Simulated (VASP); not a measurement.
# Basis-set extrapolation of the G₀W₀ band gap of KF from two runs

## Problem

A G₀W₀ calculation sums over empty states and over the plane waves that describe screening. Both sums converge slowly, and the cost climbs steeply with their length. Two affordable runs and a known law of convergence could replace a much larger one.

For rock-salt KF, G₀W₀ on LDA orbitals was run with two basis sizes, and a third, larger basis is planned. Only the number of bands and the screening cutoff change between runs. Starting structures of one or more of the runs came from the Crystallography Open Database. Gaps are taken between the band edges on the mesh, both at Γ.

| quantity | symbol | value | unit | origin |
| --- | --- | --- | --- | --- |
| k-point mesh of the calculation | $\mathbf{k}$ | 4×4×4 | – | setting of the run |
| band edges on the mesh: valence top, conduction bottom (fractional k); the true edges may lie off the mesh | $\mathbf{k}_v, \mathbf{k}_c$ | (0, 0, 0), (0, 0, 0) | – | computed [1] |
| Kohn-Sham gap on the mesh | $E_g^{KS}$ | 5.795 | eV | computed [1] |
| bands, run 1 | $N_1$ | 88 | – | setting of the run |
| screening cutoff, run 1 | $E^\chi_1$ | 100 | eV | setting of the run |
| quasiparticle gap on the mesh, run 1 | $E_{g,1}$ | 9.573 | eV | computed [1] |
| shift of the valence top, run 1 | $\Delta_{v,1}$ | −2.136 | eV | computed [1] |
| bands, run 2 | $N_2$ | 176 | – | setting of the run |
| screening cutoff, run 2 | $E^\chi_2$ | 160 | eV | setting of the run |
| quasiparticle gap on the mesh, run 2 | $E_{g,2}$ | 9.663 | eV | computed [1] |
| shift of the valence top, run 2 | $\Delta_{v,2}$ | −2.231 | eV | computed [1] |
| bands, run 3 | $N_3$ | 324 | – | setting of the run |
| screening cutoff, run 3 | $E^\chi_3$ | 240 | eV | setting of the run |

[1] Computed: VASP 6.6.1, plane waves and PAW, G0W0 on LDA.

1. Show how the energy missing from a quasiparticle level depends on the number of bands $N$, and find its sign.
2. From runs 1 and 2, find the complete-basis limits of the gap and of the valence-edge shift.
3. Predict both quantities for run 3.
4. Find how much of the valence edge's drift remains in the gap, and judge whether the limit can be trusted.

## Solution

### The missing high-momentum terms

Hartree atomic units are used in this section. The correlation self-energy of a state $i$ contains the terms

$$\sum_{m}^{\text{empty}}\sum_s \frac{|w_{im}^{s}|^2}{\varepsilon_i-\varepsilon_m-\omega_s},$$

where $w_{im}^{s}$ is the Coulomb coupling between the transition $i\to m$ and a charge excitation $s$ of energy $\omega_s$. A similar sum runs over occupied $m$, but these states hold little large momentum and drop out at large momentum transfer $G$.

First approximation: at large $G$ each partner recoils like a free electron, so $\varepsilon_m-\varepsilon_i\approx G^2/2$ and $\omega_s\approx G^2/2$. For electron density $n$ the static response is then

$$\chi(G)\approx-\frac{2n}{G^2/2}=-\frac{4n}{G^2},$$

and the screened part of the interaction is

$$W-v=v\chi v\approx-\left(\frac{4\pi}{G^2}\right)^2\frac{4n}{G^2}=-\frac{64\pi^2n}{G^6}.$$

The static Coulomb hole takes half of this. The recoil of electron $i$ doubles the energy denominator from $G^2/2$ to $G^2$ and halves the term again, to $-16\pi^2n/G^6$. The terms beyond a cutoff $G_c$ add up to

$$-\int_{G>G_c}\frac{d^3G}{(2\pi)^3}\,\frac{16\pi^2n}{G^6}=-8n\int_{G_c}^{\infty}\frac{dG}{G^4}=-\frac{8n}{3G_c^3}.$$

Second approximation: the density varies little over a length $1/G_c$. Then $n$ may be replaced by its local value, averaged over the state: $\bar n_i=\int|\psi_i|^2\,n\,d^3r$.

Third approximation: the high bands are free-electron-like and reach the same energy $E_c=G_c^2/2$ as the screening cutoff. In a cell of volume $V$ their number is

$$N=\frac{V}{(2\pi)^3}\,\frac{4\pi}{3}G_c^3=\frac{V(2E_c)^{3/2}}{6\pi^2}.$$

Eliminating $G_c$ gives

$$E_i(N)=E_{i,\infty}+\frac{b_i}{N},\qquad b_i=\frac{4V\bar n_i}{9\pi^2}>0.$$

Every level sinks as the basis grows, and it sinks further the more density it samples. The gap has the coefficient $b=b_c-b_v$, where $c$ and $v$ denote the conduction and valence edges.

The law requires bands and cutoff to rise together; raising one alone gives a false plateau. The runs meet this condition. From run 1 to run 2, $(160/100)^{3/2}\approx2.0$ while the bands double. From run 2 to run 3, both factors are about 1.8.

### The limits from two runs

The variable $1/N$ changes by

$$\delta x=\frac1{88}-\frac1{176}=0.005682.$$

For the gap,

$$b=\frac{E_{g,1}-E_{g,2}}{\delta x}=\frac{9.573-9.663}{0.005682}\ \text{eV}=-15.8\ \text{eV},$$

$$E_{g,\infty}=E_{g,2}-\frac{b}{N_2}=9.663+\frac{15.8}{176}=9.753\ \text{eV}.$$

For the shift of the valence edge,

$$b_v=\frac{\Delta_{v,1}-\Delta_{v,2}}{\delta x}=\frac{-2.136+2.231}{0.005682}\ \text{eV}=16.7\ \text{eV},$$

$$\Delta_{v,\infty}=\Delta_{v,2}-\frac{b_v}{N_2}=-2.231-\frac{16.7}{176}=-2.33\ \text{eV}.$$

Both coefficients have the expected signs for a valence edge that samples more density than the conduction edge.

### The third run

$$E_{g,3}=E_{g,\infty}+\frac{b}{N_3}=9.753-\frac{15.8}{324}=9.704\ \text{eV}$$

$$\Delta_{v,3}=\Delta_{v,\infty}+\frac{b_v}{N_3}=-2.33+\frac{16.7}{324}=-2.28\ \text{eV}$$

The predicted change of the gap from run 2 is

$$\delta=9.704-9.663=0.041\ \text{eV}.$$

### The drift left in the gap

$$\left|\frac{b}{b_v}\right|=\frac{15.8}{16.7}=0.95$$

Almost none of the valence edge's drift is cancelled by the conduction edge.

| step | symbol | value | unit |
| --- | --- | --- | --- |
| change of the variable between the runs | $\delta x$ | 0.005682 | – |
| coefficient for the gap | $b$ | −15.8 | eV |
| limit of the gap | $E_{g,\infty}$ | 9.753 | eV |
| coefficient for the valence edge | $b_v$ | 16.7 | eV |
| limit of the valence shift | $\Delta_{v,\infty}$ | −2.33 | eV |
| predicted gap of run 3 | $E_{g,3}$ | 9.704 | eV |
| predicted valence shift of run 3 | $\Delta_{v,3}$ | −2.28 | eV |
| predicted change from run 2 | $\delta$ | 0.041 | eV |
| share of the valence edge's drift that is left in the gap | $∣b/b_v∣$ | 0.95 | – |

| quantity | this estimate | held against | unit | estimate less reference |
| --- | --- | --- | --- | --- |
| gap, against run 3 | 9.704 | 9.765 (a) | eV | −0.061 |
| change from run 2 | 0.041 | 0.10 (a) | eV | −0.0590 |
| valence shift of run 3 | −2.28 | −2.35 (a) | eV | +0.070 |

(a) Full calculation, as in [1].

### What the miss says about KF

The reference is the same G₀W₀ method with the larger basis, so the comparison tests the extrapolation and not the accuracy of G₀W₀ for KF. The predicted gap is 0.061 eV too small. That is little beside the gap itself, but the actual change from run 2 is about two and a half times the predicted one. Rounding of the input gaps cannot account for this.

The third run also overturns the limit. Its gap of 9.765 eV already lies above the supposed complete-basis value of 9.753 eV, and its valence shift has likewise passed its limit. The three runs therefore do not lie on one $1/N$ line: run 1 is short of the asymptotic range, and the slope fitted through it is too small.

The likely reason is the second approximation. The valence top of KF is made of F 2p states, which are compact and sit where the density is high and varies rapidly. The wavelength at the cutoff of run 1 is roughly 1 Å, too long to resolve that density. The basis then sees a smoothed density, with a smaller $\bar n_v$ and a smaller slope, and the slope grows as the cutoff rises. This has the sign of the miss. This cause is argued from the derivation, not isolated by separate runs.

The conduction edge is spread out and samples little of the fluorine density, so it offers almost no compensation. The slow convergence of the fluorine states passes nearly whole into the gap.

The two-run law thus predicts 9.704 eV for run 3 and 9.753 eV for the complete basis, but the second figure cannot serve as the limit. If the law held from run 2 onward, the gap would still have to rise beyond run 3 by $N_2/(N_3-N_2)$ times the last step, roughly 0.1 eV. Whether run 2 is itself in the asymptotic range cannot be decided from three points; a fourth run, with bands and cutoff raised together, would test it. Any limit found in this way belongs to these potentials and this $\mathbf{k}$ mesh.

Wall times in the study that this comes from, which may hold more runs than are used here (VASP, KF, 2 atoms), all on 4 MPI ranks of Intel Xeon 6975P-C (Granite Rapids), shared host:

| run | level | k-mesh | cutoff | bands | screening cutoff | runs | wall time |
| --- | --- | --- | --- | --- | --- | --- | --- |
| relaxation of atoms | LDA | 8×8×8 | 460 eV | – | – | 1 | 3 s |
| SCF and bands | LDA | 8×8×8 to 10×10×10 | 460 eV | – | – | 3 | 7.4 to 8.4 s each |
| SCF and bands | PBE | 8×8×8 | 460 eV | – | – | 1 | 8.6 s |
| SCF and bands | r2SCAN | 8×8×8 | 460 eV | – | – | 1 | 31 s |
| cell relaxation | LDA | 8×8×8 | 520 eV | – | – | 2 | 2.4 to 6 s each |
| SCF | LDA | 4×4×4 to 5×5×5 | 460 eV to 520 eV | – | – | 3 | 1.6 to 1.8 s each |
| SCF and bands | HSE06 | 5×5×5 | 460 eV | – | – | 1 | 3.8 min |
| SCF and bands | PBE0 | 5×5×5 | 460 eV | – | – | 1 | 3.7 min |
| SCF and bands | – | 5×5×5 | 460 eV | – | – | 1 | 3.9 min |
| empty bands | LDA | 4×4×4 | 520 eV | – | – | 3 | 4.2 to 5.2 s each |
| G0W0 | LDA | 4×4×4 | 520 eV | 88 to 324 | 100 eV to 240 eV | 3 | 8.6 to 48 s each |

Each time is that of one step. Some steps read the files of earlier runs, which need not all be listed here.
